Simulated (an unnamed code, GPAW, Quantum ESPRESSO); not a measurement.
# Bilayer H-TaS2: surface electronic structure, part 8 of 8

Aim: the bands that angle-resolved photoemission would see on bilayer H-TaS2, and the vacuum level. The plain 1×1 cell leaves out the charge-density wave that the real sheet forms.

unnamed code, Quantum ESPRESSO 7.5 and GPAW 26.7.0; DFT, PBEsol, plane-wave PAW, default files, scalar-relativistic (the session's first sound run).

So far, work function, upper face (eV): step 2 (relaxing the atoms, PBEsol) 6.05; step 3 (bands by layer, PBEsol) 6.05; step 4 (with spin–orbit coupling, PBEsol spin-orbit) 6.02; step 6 (Quantum ESPRESSO: planar potential) 6.04; step 9 (GPAW, plane waves, PBEsol, GPAW) 6.06.

## (10) GPAW with atomic orbitals (continued)

Level of this step: DFT, PBEsol, PAW datasets of GPAW, numerical atomic orbitals (LCAO), scalar-relativistic (GPAW).

A(k,E), total over k along the path and E. Zero: Fermi level.

Ten even steps from '_' (0.0 eV⁻¹) to '@' (7.4 eV⁻¹), each cell a mean:
```
++..____________________________________________________..++
______________________..::..________________________________
____________________::::..::::______________________________
--..______________==--::..::::==..______________________..--
..====..______::==..____________----________________::++==..
______==++++==::__________________::==--....----====--______
____________..::::::::::::::::::::::__::====::..____________
______..--====::::::::......::::....::::::::----::..________
--====--::________..++@@@@@@**::..::--**##########========--
..________..======**==::::::--++****++::________..==..____..
________====--++@@####**##**####**====::__________..--______
==++++##++==--==--::==++--====::--::..--==++==----==**##++==
--====::::..==::..==..______..==::::--::____..........------
++++++====++....==______________----..==++++============++++
::..__::**==++++__________________::========--::::........::
++======..::::..::::__________..::::::..__..::::--++++====++
++**++++==--::..____::::::::::..__..::==::__________..++**++
________________::::__________::::..____--==------==--..____
____________________..::::::::______________..::..__________
____________________________________________________________
____________________________________________________________
____________________________________________________________
```
Columns: k along the path (Å⁻¹) from 0 to 2.97; rows upwards: E (eV) from -7.7 to 2.44.

Peaks of A(k,E) at the labelled points: for each region the eleven nearest the zero at most, each over 6 % of that point's highest, and the highest may be left out; weight and spread sum the levels within three half widths or 0.3 eV, so near peaks share levels. Peaks of the spectral function, the first 40 of 85 rows:

| point | weight on | E (eV) | A (1/eV) | weight near the peak | rms spread of levels (eV) |
| --- | --- | --- | --- | --- | --- |
| K | total | -4.84 | 7.907 | 4 | 0.162 |
| K | total | -4.74 | 7.795 | 2 | 0.055 |
| K | total | -4.1 | 7.208 | 2 | 0.068 |
| K | total | -3.98 | 7.413 | 2 | 0.068 |
| K | total | -3.64 | 6.987 | 2 | 0.1 |
| K | total | -3.44 | 6.904 | 2 | 0.1 |
| K | total | -2.72 | 12.53 | 2 | 0.007 |
| K | total | -1.7 | 7.154 | 2 | 0.069 |
| K | total | -1.56 | 7.14 | 2 | 0.069 |
| K | total | 0.68 | 12.36 | 2 | 0.009 |
| K | total | 2.34 | 12.53 | 2 | 0.005 |
| K | top | -5.1 | 3.11 | 0.945 | 0.129 |
| K | top | -4.84 | 3.172 | 1.072 | 0.144 |
| K | top | -3.98 | 4.062 | 0.703 | 0.044 |
| K | top | -3.64 | 1.486 | 0.757 | 0.086 |
| K | top | -3.44 | 3.753 | 0.757 | 0.086 |
| K | top | -2.72 | 2.695 | 0.419 | 0.002 |
| K | top | -1.7 | 3.953 | 0.657 | 0.034 |
| K | top | 0.68 | 5.139 | 0.837 | 0.001 |
| K | top | 2.34 | 5.369 | 0.843 | 0 |
| K | middle | -4.84 | 3.847 | 1.877 | 0.159 |
| K | middle | -4.74 | 3.244 | 0.906 | 0.055 |
| K | middle | -4.1 | 2.196 | 0.634 | 0.067 |
| K | middle | -3.98 | 2.473 | 0.634 | 0.067 |
| K | middle | -3.64 | 2.264 | 0.656 | 0.1 |
| K | middle | -3.44 | 2.304 | 0.656 | 0.1 |
| K | middle | -2.72 | 5.066 | 0.811 | 0.007 |
| K | middle | -1.7 | 2.664 | 0.794 | 0.069 |
| K | middle | -1.56 | 3.007 | 0.794 | 0.069 |
| K | middle | 0.68 | 2.057 | 0.332 | 0.009 |
| K | middle | 2.34 | 1.98 | 0.316 | 0.005 |
| Γ | total | -6.1 | 6.37 | 1 | 0 |
| Γ | total | -5.22 | 6.311 | 1 | 0 |
| Γ | total | -2.6 | 22.46 | 4 | 0.018 |
| Γ | total | -2 | 6.65 | 1 | 0 |
| Γ | total | -1.36 | 19.18 | 4 | 0.029 |
| Γ | total | -0.62 | 6.499 | 1 | 0 |
| Γ | total | 1.04 | 6.452 | 1 | 0 |
| Γ | total | 1.64 | 6.441 | 1 | 0 |
| Γ | top | -6.1 | 2.072 | 0.325 | 0 |

From the Fermi level. Planar mean, electrostatic potential against z:

| z (Å) | planar mean, electrostatic potential (eV) |
| --- | --- |
| 0.0 | 6.11 |
| 0.5 | 6.11 |
| 1.0 | 6.11 |
| 1.5 | 6.11 |
| 2.0 | 6.11 |
| 2.5 | 6.11 |
| 3.0 | 6.11 |
| 3.5 | 6.12 |
| 4.0 | 6.12 |
| 4.5 | 6.12 |
| 5.0 | 6.12 |
| 5.5 | 6.10 |
| 6.0 | 6.00 |
| 6.5 | 5.39 |
| 7.0 | 2.37 |
| 7.5 | -9.16 |
| 8.0 | -13.6 |
| 8.5 | -5.94 |
| 9.0 | -15.1 |
| 9.5 | -19.2 |
| 10.0 | -8.06 |
| 10.5 | -9.29 |
| 11.0 | -14.7 |
| 11.5 | -0.504 |
| 12.0 | 4.39 |
| 12.5 | 4.12 |
| 13.0 | -1.89 |
| 13.5 | -16.1 |
| 14.0 | -7.86 |
| 14.5 | -9.24 |
| 15.0 | -20.1 |
| 15.5 | -13.3 |
| 16.0 | -6.03 |
| 16.5 | -15.2 |
| 17.0 | -6.79 |
| 17.5 | 3.09 |
| 18.0 | 5.52 |
| 18.5 | 6.00 |
| 19.0 | 6.08 |
| 19.5 | 6.09 |
| 20.0 | 6.09 |
| 20.5 | 6.09 |
| 21.0 | 6.10 |
| 21.5 | 6.10 |
| 22.0 | 6.10 |
| 22.5 | 6.10 |
| 23.0 | 6.10 |
| 23.5 | 6.10 |
| 24.0 | 6.10 |

The DOS has structure finer than the step of the table below, so its rows give means over 0.5 eV, whole bins alone (the curve runs from -15.6 to 3.15 eV). Peaks (eV: height): -12.05: 8.57, -5.25: 4.71, -3.95: 6.59, -2.85: 8.12, -2.35: 5.71, -1.55: 6.11, -0.15: 5.63.

DOS against E, zero at the Fermi level; means over each step:

E (eV), DOS (states/eV/cell) and a bar:
```
    -15.0       0.00 
    -14.5       0.06 
    -14.0       0.80 ####
    -13.5       1.30 ######
    -13.0       1.81 ########
    -12.5       5.02 ######################
    -12.0       6.79 ##############################
    -11.5       0.23 #
    -11.0       0.00 
    -10.5       0.00 
    -10.0       0.00 
     -9.5       0.00 
     -9.0       0.00 
     -8.5       0.00 
     -8.0       0.00 
     -7.5       0.00 
     -7.0       0.00 
     -6.5       0.00 
     -6.0       0.92 ####
     -5.5       3.61 ################
     -5.0       3.80 #################
     -4.5       4.35 ###################
     -4.0       5.38 ########################
     -3.5       4.13 ##################
     -3.0       6.13 ###########################
     -2.5       5.40 ########################
     -2.0       4.36 ###################
     -1.5       5.62 #########################
     -1.0       3.35 ###############
     -0.5       2.30 ##########
      0.0       4.33 ###################
      0.5       1.64 #######
      1.0       0.53 ##
      1.5       0.15 #
      2.0       0.03 
      2.5       0.62 ###
```

Levels are drawn here with a half width of 0.05 eV, so heights of A(k,E) don't compare between steps with other widths.

## (11) Cross-check between programs

Same cell, functional and SCF mesh; potentials, basis and cutoffs are each program's own. Levels count from each run's own zero. The LCAO run uses a double-zeta polarised basis, which isn't converged: its levels can miss those of plane waves by tenths of an eV or more, filled ones included.

| quantity | unnamed code | QE | GPAW | GPAW LCAO |
| --- | --- | --- | --- | --- |
| work function, upper face (eV) | 6.05 | 6.04 | 6.06 | 6.11 |
| level at K (eV) | -1.71 | - | -1.70 | -1.70 |
| level at K (eV) | -1.57 | - | -1.56 | -1.56 |
| level at K (eV) | 0.67 | - | 0.67 | 0.67 |
| level at K (eV) | 0.69 | - | 0.69 | 0.69 |
| level at Γ (eV) | -1.40 | - | -1.39 | -1.39 |
| level at Γ (eV) | -1.34 | - | -1.33 | -1.33 |
| level at Γ (eV) | -0.66 | - | -0.66 | -0.62 |
| level at Γ (eV) | 0.98 | - | 0.98 | 1.04 |
| level at M (eV) | -1.24 | - | -1.23 | -1.23 |
| level at M (eV) | -1.21 | - | -1.21 | -1.22 |
| level at M (eV) | -0.28 | - | -0.28 | -0.27 |
| level at M (eV) | -0.25 | - | -0.25 | -0.25 |

## (12) Results

| Item | Value |
| --- | --- |
| work function | 6.05 eV |

**Reading.** The Fermi level of bilayer H-TaS2 lies 6.05 eV below the vacuum. At 21.2 eV the valence spectrum has its highest listed peaks within 10.6 eV at 0.2 eV (Ta 5d), 2.8 eV (Ta 5d) and 3.9 eV (Ta 5d). At 1486.7 eV the valence spectrum has its highest listed peaks within 13 eV at 0.2 eV (Ta 5d), 2.8 eV (Ta 5d), 3.9 eV (Ta 5d) and 12.2 eV (S 3s). The shell named is the one with most of the intensity, cross sections included, not always the one with most states there. In the main run, from 1486.7 eV towards hard X-rays the S 3s share grows by 9 points, as its cross section falls more slowly with photon energy than those of the shells it gains on. With spin-orbit coupling on, the work function moves from 6.05 to 6.02 eV. The plane-wave programs agree on the work function, upper face to 0.01 eV. Over the 12 levels in this table, those of GPAW differ from the unnamed code's by 0.006 eV on average and 0.012 eV at most, matching each to the nearest level within 0.3 eV. Over the 12 levels in this table, those of GPAW LCAO differ from the unnamed code's by 0.016 eV on average and 0.057 eV at most, matching each to the nearest level within 0.3 eV. The run has no spin polarisation and ends without a clear gap; magnetic or distorted states weren't searched for. The structure comes from a computed Materials Project entry, not from a measurement. This material forms a charge-density wave below an ordering temperature, which the 1×1 cell can't hold. The in-plane lattice is the parent's, not this functional's own. The slab is slightly polar and has no dipole correction: the values for both faces are one reading in the middle of a sloping vacuum, and the faces differ by about 0.06 eV. Small or evenly spaced maxima in the DOS and spectra can be ripples of the k-mesh.

Measured cost of this study's runs, whether or not they are used above (TaS2, 6 atoms, k-mesh 12×12×1), on shared hosts:

| program | run | level | cutoff | hardware | wall time |
| --- | --- | --- | --- | --- | --- |
| unnamed code | SCF, states at listed k-points, fields at the nuclei and DOS | PBEsol | 420 eV | 8 threads of Arm Neoverse N1 | 13 s |
| unnamed code | SCF and bands | PBEsol, spin-orbit | 420 eV | 8 threads of Arm Neoverse N1 | 1.7 min |

Each time is that of one step. Some steps read the files of earlier runs, which need not all be listed here.

[Logs are printed without paths, hosts, clocks, repeated set-up lines and the standing remarks that a program may print on its own settings, such as how far it seeks lower states.]

[Hosts, paths, dates, database ids (printed as entryN), source tags and the programs' standing remarks are cut or masked in the printed files.]

[Maps of the electrostatic potential energy from the unnamed code leave out the sawtooth potential of an applied field or a dipole correction, so their vacuum need not be flat; work functions include it.]
